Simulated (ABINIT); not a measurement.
# Dielectric function and optical constants of ZnS

Wanted: where ZnS starts to absorb, how strongly, and its refractive index. The cell comes from an older database entry, whose edges can differ from later determinations, mostly by under a per cent.

Method: DFT, LDA, plane waves with norm-conserving potentials (PseudoDojo 0.4.1), scalar-relativistic, independent-particle linear optical response without local fields, in ABINIT 10.8.3.

The database entry behind the starting cell differs from later determinations by our own check (about 0.1 % short), so it need not match the best structure at ambient conditions.

## Step 1: The starting structure

It takes space group F-43m (No. 216, cubic). The conventional cell has a = 5.404 Å, b = 5.404 Å, c = 5.404 Å, α = 90.00°, β = 90.00°, γ = 90.00°. Nearest to Zn lie 4 S at 2.34 Å. S has 4 Zn at 2.34 Å nearest. Farther neighbours and most contacts between anions are not listed.

Structure file:

```cif
data_structure
_symmetry_space_group_name_H-M 'P 1'
_symmetry_Int_Tables_number 1
_cell_length_a 3.8212
_cell_length_b 3.8212
_cell_length_c 3.8212
_cell_angle_alpha 60.000
_cell_angle_beta 60.000
_cell_angle_gamma 60.000
_cell_volume 39.45
loop_
_atom_site_label
_atom_site_type_symbol
_atom_site_fract_x
_atom_site_fract_y
_atom_site_fract_z
_atom_site_occupancy
Zn1 Zn 0.75000 0.75000 0.75000 1
S2 S 0.00000 0.00000 0.00000 1
```

## Step 2: Ground state, bands and velocity matrix elements

First the ground state: is it a metal or has it a gap?

This step: DFT, LDA, plane waves with norm-conserving potentials (PseudoDojo 0.4.1), scalar-relativistic, ground state, bands at fixed density and velocity matrix elements (ABINIT 10.8.3).

The input, run.abi:

```
# ground state, bands on a dense mesh, and the derivatives d/dk of the wave functions
ndtset 3

ngkpt1 7 7 7
shiftk1 0.0 0.0 0.0
tolvrs1 1.0d-12
nband1 17
prtden1 1

iscf2 -2
getden2 1
ngkpt2 11 11 11
shiftk2 0.0 0.0 0.0
kptopt2 1
nband2 30
nbdbuf2 4
tolwfr2 1.0d-14

optdriver3 8
wfk_task3 "wfk_ddk"
prtevk3 1
getwfk3 2
getden3 1
iscf3 -2
ngkpt3 11 11 11
shiftk3 0.0 0.0 0.0
kptopt3 1
nband3 30

nshiftk 1
occopt 3
tsmear 0.001837
ecut 45.0
nstep 80
iomode 3
chksymbreak 0
chkprim 0
chksymtnons 0
acell 3*1.0 Angstrom
rprim
  0.000000000000 2.702000000000 2.702000000000
  2.702000000000 0.000000000000 2.702000000000
  2.702000000000 2.702000000000 0.000000000000
natom 2
ntypat 2
znucl 30 16
typat 1 2
xred
  0.750000000000 0.750000000000 0.750000000000
  0.000000000000 0.000000000000 0.000000000000
pseudos "Zn.upf, S.upf"
```

Launch:

```bash
$ mpirun -n 4 abinit run.abi
```

Numbers of over 12 decimals in the logs are rounded to 6 here.

Output:

```text
DATASET    1 : space group F-4 3 m (#216); Bravais cF (face-center cubic)
 DATASET    2 : space group F-4 3 m (#216); Bravais cF (face-center cubic)
 DATASET    3 : space group F-4 3 m (#216); Bravais cF (face-center cubic)
            ngfft          45      45      45
                         0.06997    0.06997    0.06997    0.03499    0.01749    0.06997
                         0.06997    0.03499    0.01749    0.03499    0.06997    0.13994
                         0.00451    0.01803    0.01803    0.01803    0.01803    0.01803
                         0.01803    0.01803    0.01803    0.00902    0.00451    0.01803
                         0.01803    0.01803    0.01803    0.01803    0.01803    0.00902
                         0.00451    0.01803    0.01803    0.01803    0.01803    0.00902
                         0.00451    0.01803    0.01803    0.00902    0.00451    0.00902
                         0.01803    0.03606    0.03606    0.03606    0.01803    0.03606
                         0.03606    0.03606    0.03606    0.01803    0.01803    0.03606
                         0.00451    0.01803    0.01803    0.01803    0.01803    0.01803
                         0.01803    0.01803    0.01803    0.00902    0.00451    0.01803
                         0.01803    0.01803    0.01803    0.01803    0.01803    0.00902
                         0.00451    0.01803    0.01803    0.01803    0.01803    0.00902
                         0.00451    0.01803    0.01803    0.00902    0.00451    0.00902
                         0.01803    0.03606    0.03606    0.03606    0.01803    0.03606
                         0.03606    0.03606    0.03606    0.01803    0.01803    0.03606
== DATASET  1 ==================================================================
 Real(R)+Recip(G) space primitive vectors, cartesian coordinates (Bohr,Bohr^-1):
 R(1)=  0.0000000  5.1060400  5.1060400  G(1)= -0.0979232  0.0979232  0.0979232
 R(2)=  5.1060400  0.0000000  5.1060400  G(2)=  0.0979232 -0.0979232  0.0979232
 R(3)=  5.1060400  5.1060400  0.0000000  G(3)=  0.0979232  0.0979232 -0.0979232
 Unit cell volume ucvol=  2.6624572E+02 bohr^3
 Angles (23,13,12)=  6.00000000E+01  6.00000000E+01  6.00000000E+01 degrees
 getcut: wavevector=  0.0000  0.0000  0.0000  ngfft=  45  45  45
     iter   Etot(hartree)      deltaE(h)  residm     vres2
 ETOT  1  -218.27548317821    -2.183E+02 3.103E-01 3.486E+03
 ETOT  2  -219.27666663203    -1.001E+00 4.743E-02 5.767E+03
 ETOT  3  -219.95833790606    -6.817E-01 6.435E-03 6.961E+02
 ETOT  4  -220.00656438202    -4.823E-02 5.138E-03 2.794E+02
 ETOT  5  -220.03797176318    -3.141E-02 8.142E-04 1.335E+01
 ETOT  6  -220.03937646180    -1.405E-03 6.185E-04 1.069E+00
 ETOT  7  -220.03946782636    -9.136E-05 4.592E-05 3.929E-01
 ETOT  8  -220.03951963442    -5.181E-05 3.020E-04 2.603E-05
 ETOT  9  -220.03951967916    -4.474E-08 9.617E-06 5.514E-06
 ETOT 10  -220.03951967960    -4.397E-10 5.190E-05 7.161E-07
 ETOT 11  -220.03951967971    -1.118E-10 2.077E-06 5.341E-08
 ETOT 12  -220.03951967971     6.821E-13 1.421E-05 6.281E-10
 ETOT 13  -220.03951967972    -8.214E-12 7.748E-07 1.131E-11
 ETOT 14  -220.03951967971     1.677E-12 4.288E-06 5.954E-14
 At SCF step   14       vres2   =  5.95E-14 < tolvrs=  1.00E-12 =>converged.
 Cartesian components of stress tensor (hartree/bohr^3)
  sigma(1 1)=  1.56716001E-04  sigma(3 2)=  0.00000000E+00
  sigma(2 2)=  1.56716001E-04  sigma(3 1)=  0.00000000E+00
  sigma(3 3)=  1.56716001E-04  sigma(2 1)=  0.00000000E+00
 Mean square residual over all n,k,spin=   12.663E-09; max=  42.884E-07
 Fermi (or HOMO) energy (hartree) =   0.16079   Average Vxc (hartree)=  -0.37879
 Eigenvalues (hartree) for nkpt=  20  k points:
 kpt#   1, nband= 17, wtk=  0.00292, kpt=  0.0000  0.0000  0.0000 (reduced coord)
  -4.43735   -2.76970   -2.76970   -2.76970   -0.35677   -0.11247   -0.11247   -0.11247
  -0.09471   -0.09471    0.12552    0.12552    0.12552    0.19380    0.35431    0.35431
   2.00000    2.00000    2.00000    2.00000    2.00000    2.00000    2.00000    2.00000
   2.00000    2.00000    2.00000    2.00000    2.00000    0.00000    0.00000    0.00000
kinetic             :  9.60556269065792E+01
hartree             :  9.20967923575298E+01
xc                  : -2.53173687748107E+01
Ewald energy        : -1.07297656327938E+02
psp_core            :  3.45469025747262E+00
local_psp           : -2.32476101926586E+02
non_local_psp       : -4.65555021719550E+01
internal            : -2.20039519679708E+02
'-kT*entropy'       : -6.64475165625343E-12
total_energy        : -2.20039519679715E+02
total_energy_eV     : -5.98758035938485E+03
 Cartesian components of stress tensor (hartree/bohr^3)
  sigma(1 1)=  1.56716001E-04  sigma(3 2)=  0.00000000E+00
  sigma(2 2)=  1.56716001E-04  sigma(3 1)=  0.00000000E+00
  sigma(3 3)=  1.56716001E-04  sigma(2 1)=  0.00000000E+00
-Cartesian components of stress tensor (GPa)         [Pressure= -4.6107E+00 GPa]
== DATASET  2 ==================================================================
 Real(R)+Recip(G) space primitive vectors, cartesian coordinates (Bohr,Bohr^-1):
 R(1)=  0.0000000  5.1060400  5.1060400  G(1)= -0.0979232  0.0979232  0.0979232
 R(2)=  5.1060400  0.0000000  5.1060400  G(2)=  0.0979232 -0.0979232  0.0979232
 R(3)=  5.1060400  5.1060400  0.0000000  G(3)=  0.0979232  0.0979232 -0.0979232
 Unit cell volume ucvol=  2.6624572E+02 bohr^3
 Angles (23,13,12)=  6.00000000E+01  6.00000000E+01  6.00000000E+01 degrees
 getcut: wavevector=  0.0000  0.0000  0.0000  ngfft=  45  45  45
 Mean square residual over all n,k,spin=   46.478E-16; max=  99.967E-16
 Eigenvalues (hartree) for nkpt=  56  k points:
 kpt#   1, nband= 30, wtk=  0.00075, kpt=  0.0000  0.0000  0.0000 (reduced coord)
  -4.43735   -2.76970   -2.76970   -2.76970   -0.35677   -0.11247   -0.11247   -0.11247
  -0.09471   -0.09471    0.12552    0.12552    0.12552    0.19380    0.35431    0.35431
   0.35431    0.54860    0.55153    0.55153    0.65115    0.65115    0.65115    0.75922
[...]
== DATASET  3 ==================================================================
            ngfft          45      45      45
[...]
0.03606    0.03606    0.03606    0.01803    0.01803    0.03606
                         0.00451    0.01803    0.01803    0.01803    0.01803    0.01803
                         0.01803    0.01803    0.01803    0.00902    0.00451    0.01803
                         0.01803    0.01803    0.01803    0.01803    0.01803    0.00902
                         0.00451    0.01803    0.01803    0.01803    0.01803    0.00902
                         0.00451    0.01803    0.01803    0.00902    0.00451    0.00902
                         0.01803    0.03606    0.03606    0.03606    0.01803    0.03606
                         0.03606    0.03606    0.03606    0.01803    0.01803    0.03606
[shortened to cell, iterations, levels, energies and stress; the echo of variables, forces, comments, warnings and credits are left out]
```

The job ended after 2.3 min (4 MPI ranks of AMD EPYC (Zen 3), shared host; peak memory 0.12 GiB; 9.1 min of CPU time).

Numbers from this step:

* total energy: -220.0 Ha
* gap on the k-mesh: 1.858 eV
* direct gap on the mesh: 1.858 eV

There is a gap, 1.86 eV on this mesh (points off the mesh can give less), so no carriers' term is needed.

## Step 3: Optical response

With the density converged, the vertical transitions are summed over the zone.

This step: DFT, LDA, plane waves with norm-conserving potentials (PseudoDojo 0.4.1), scalar-relativistic, independent-particle linear optical response without local fields (ABINIT 10.8.3).

The input, optic.abi:

```
&FILES
 ddkfile_1 = 'runo_DS3_1_EVK.nc',
 ddkfile_2 = 'runo_DS3_2_EVK.nc',
 ddkfile_3 = 'runo_DS3_3_EVK.nc',
 wfkfile = 'runo_DS2_WFK.nc'
/
&PARAMETERS
 broadening = 0.001470,
 domega = 0.0014700,
 maxomega = 0.58799,
 scissor = 0.0,
 tolerance = 0.002,
 nband_sum = 26
/
&COMPUTATIONS
 num_lin_comp = 1,
 lin_comp = 11,
 num_nonlin_comp = 0,
 num_linel_comp = 0,
 num_nonlin2_comp = 0
/
```

Launch:

```bash
$ optic optic.abi
```

Output:

```text

 OPTIC has originally been developed by
 S. Sharma, J. K. Dewhurst and C. Ambrosch-Draxl, Phys. Rev. B 67, 165332 (2003), and
 S. Sharma and C. Ambrosch-Draxl, Physica Scripta T 109 (2004).

 rprimd(bohr)      =   0.00000   5.10604   5.10604
                       5.10604   0.00000   5.10604
                       5.10604   5.10604   0.00000
 natom             =       2
 nkpt,mband        =      56      30
 ecut              =  45.00000 Ha
 newocc: new Fermi energy is       0.160158 , with nelect=     26.000000, Number of bisection calls: 12
 Fermi level: 4.3581  (eV)

 fermie            =   0.16016 Ha   4.35811 eV
 Scissor shift     =   0.00000 Ha
 Tolerance on closeness to singularities     =   0.00200 Ha
 Smearing factor      =   0.00147 Ha
 Will use the antiresonant approximation (meaning that the antiresonant terms are neglected)
 Will not perform the bands decomposition
 linear coeffs to be calculated :
 11
 non-linear coeffs to be calculated :

 electronic part of electro-optic coeffs to be calculated :

 non-linear coeffs (V2) to be calculated :

 linear optic matrix elements will be printed :0
 optic : Call pmat2cart
 No scissor shift to be applied. Returning to main optic routine.
 optic : Call linopt
  linopt            1           1
 calculated the component:           1           1   of dielectric function
  with broadening:         (0.000000,1.46999999999999995E-003)
 and scissors shift:   0.000000
 energy window:   149.241488      eV   5.484524      Ha
 optic : Call nlinopt
 optic : Call linelop
 optic : Call nonlinopt

================================================================================

 Calculation completed.
-
program: optic
version: 10.8.3
start_datetime:
end_datetime:
overall_cpu_time:           0.3
overall_wall_time:           0.3
mpi_procs: 1
omp_threads: 1
...
```

It took 1.1 s on 1 thread; peak memory 0.05 GiB.

Numbers from this step:

```
electronic dielectric constant ε∞, mean over x, y and z (by symmetry where fewer were run) : 6.660
```

The Im ε, E ∥ x has structure finer than the step of the table below, so its rows give means over 0.5 eV, whole bins alone (the curve runs from 0.0400 to 15.9 eV). Peaks (eV: height): 3.80: 8.76, 4.56: 11.6, 5.48: 13.9, 5.76: 23.2, 6.16: 16.7, 7.32: 12.8, 7.88: 10.6.

Sum at mesh points, not converged in k; values under the direct gap are tails of Lorentzian lines. The Im ε, E ∥ x by photon energy; means over each step:

photon energy (eV), Im ε, E ∥ x and a bar:
```
      0.5        0.0 
      1.0        0.0 
      1.5        0.1 
      2.0        0.5 #
      2.5        1.3 ###
      3.0        1.4 ###
      3.5        2.3 #####
      4.0        4.9 ###########
      4.5        7.2 ################
      5.0        5.2 ###########
      5.5       11.5 #########################
      6.0       13.7 ##############################
      6.5        9.7 #####################
      7.0        6.2 ##############
      7.5        9.2 ####################
      8.0        7.1 ################
      8.5        5.1 ###########
      9.0        3.2 #######
      9.5        2.7 ######
     10.0        2.4 #####
     10.5        2.8 ######
     11.0        1.8 ####
     11.5        1.6 ###
     12.0        1.7 ####
     12.5        1.2 ###
     13.0        1.1 ##
     13.5        0.9 ##
     14.0        0.9 ##
     14.5        0.6 #
     15.0        0.5 #
     15.5        0.5 #
```

The reflectivity at normal incidence, E ∥ x has structure finer than the step of the table below, so its rows give means over 0.5 eV, whole bins alone (the curve runs from 0.0400 to 15.9 eV). Peaks (eV: height): 6.48: 62.3, 7.96: 61.6, 8.44: 56.5, 8.80: 66.8, 9.40: 56.4, 11.12: 55.8, 14.16: 57.5.

Sum at mesh points, not converged in k. Reflectivity at normal incidence, E ∥ x against photon energy; means over each step:

photon energy (eV), reflectivity at normal incidence, E ∥ x (%) and a bar from the least value:
```
      0.5       19.7 
      1.0       20.2 
      1.5       21.5 ##
      2.0       22.1 ##
      2.5       23.9 ####
      3.0       24.8 #####
      3.5       28.4 ########
      4.0       29.1 #########
      4.5       32.0 ############
      5.0       29.7 ##########
      5.5       39.1 ###################
      6.0       44.2 #######################
      6.5       49.9 #############################
      7.0       31.2 ###########
      7.5       43.2 ######################
      8.0       50.4 #############################
      8.5       51.1 ##############################
      9.0       48.4 ###########################
      9.5       49.5 ############################
     10.0       39.6 ###################
     10.5       41.2 ####################
     11.0       48.3 ###########################
     11.5       41.7 #####################
     12.0       38.1 ##################
     12.5       44.9 ########################
     13.0       41.3 #####################
     13.5       40.1 ###################
     14.0       45.3 ########################
     14.5       44.5 ########################
     15.0       41.1 ####################
     15.5       34.0 ##############
```

The loss function −Im 1/ε at q → 0, E ∥ x has structure finer than the step of the table below, so its rows give means over 0.5 eV, whole bins alone (the curve runs from 0.0400 to 15.9 eV). Peaks (eV: height): 13.60: 0.866, 14.44: 0.986, 14.64: 1.17, 14.96: 1.29, 15.40: 1.65, 15.60: 1.63.

Sum at mesh points, not converged in k; values under the direct gap are tails of Lorentzian lines. Loss function −Im 1/ε at q → 0, E ∥ x against energy loss; means over each step:

```csv
energy loss (eV),"loss function −Im 1/ε at q → 0, E ∥ x"
0.5,2.2e-4
1.0,4.9e-4
1.5,0.00149
2.0,0.00937
2.5,0.0195
3.0,0.0187
3.5,0.0201
4.0,0.0464
4.5,0.0654
5.0,0.0462
5.5,0.0477
6.0,0.0712
6.5,0.102
7.0,0.154
7.5,0.108
8.0,0.116
8.5,0.135
9.0,0.196
9.5,0.212
10.0,0.309
10.5,0.263
11.0,0.288
11.5,0.400
12.0,0.415
12.5,0.442
13.0,0.529
13.5,0.664
14.0,0.542
14.5,0.850
15.0,1.14
15.5,1.44
```

Optical constants at common wavelengths, from n + ik = √ε:

```csv
wavelength (nm),n,k,R (%),1/α
1550,2.61,0.003,19.9,38 µm
800,2.73,0.013,21.5,4.8 µm
633,2.64,0.069,20.4,734 nm
450,2.90,0.088,23.8,406 nm
405,3.16,0.291,27.3,110 nm
365,2.95,0.552,25.8,53 nm
248,2.61,0.838,24.0,24 nm
```

Below the direct gap, k and the depth come from the tails of the Lorentzian lines, not from transitions.

Rows near the edge hang on the gap, which this functional as a rule makes too small, and phonon-assisted absorption is left out.

## Step 4: What came out

```yaml
electronic_dielectric_constant_eps_infinity_mean_over_x_y_and_z_by_symmetry_where_fewer_were_run_independent_particles: 6.66
```

In words: At this level (LDA, independent particles) ZnS has ε∞ = 6.66 and n = 2.61 at 1550 nm. On the mesh the gap is 1.86 eV and the least direct gap 1.86 eV. Excitons and phonon-assisted transitions are missing, and so are local fields; LDA gaps are as a rule too small, which pulls the onset down and ε∞ up. The sum runs over mesh points 0.18 Å⁻¹ apart with no interpolation, so peaks are partly noise of the mesh and static values carry its error.

[Logs are printed without paths, hosts, clocks, repeated set-up lines and the standing remarks that a program may print on its own settings, such as how far it seeks lower states.]

[Hosts, paths, dates, database ids (printed as entryN), source tags and the programs' standing remarks are cut or masked in the printed files.]
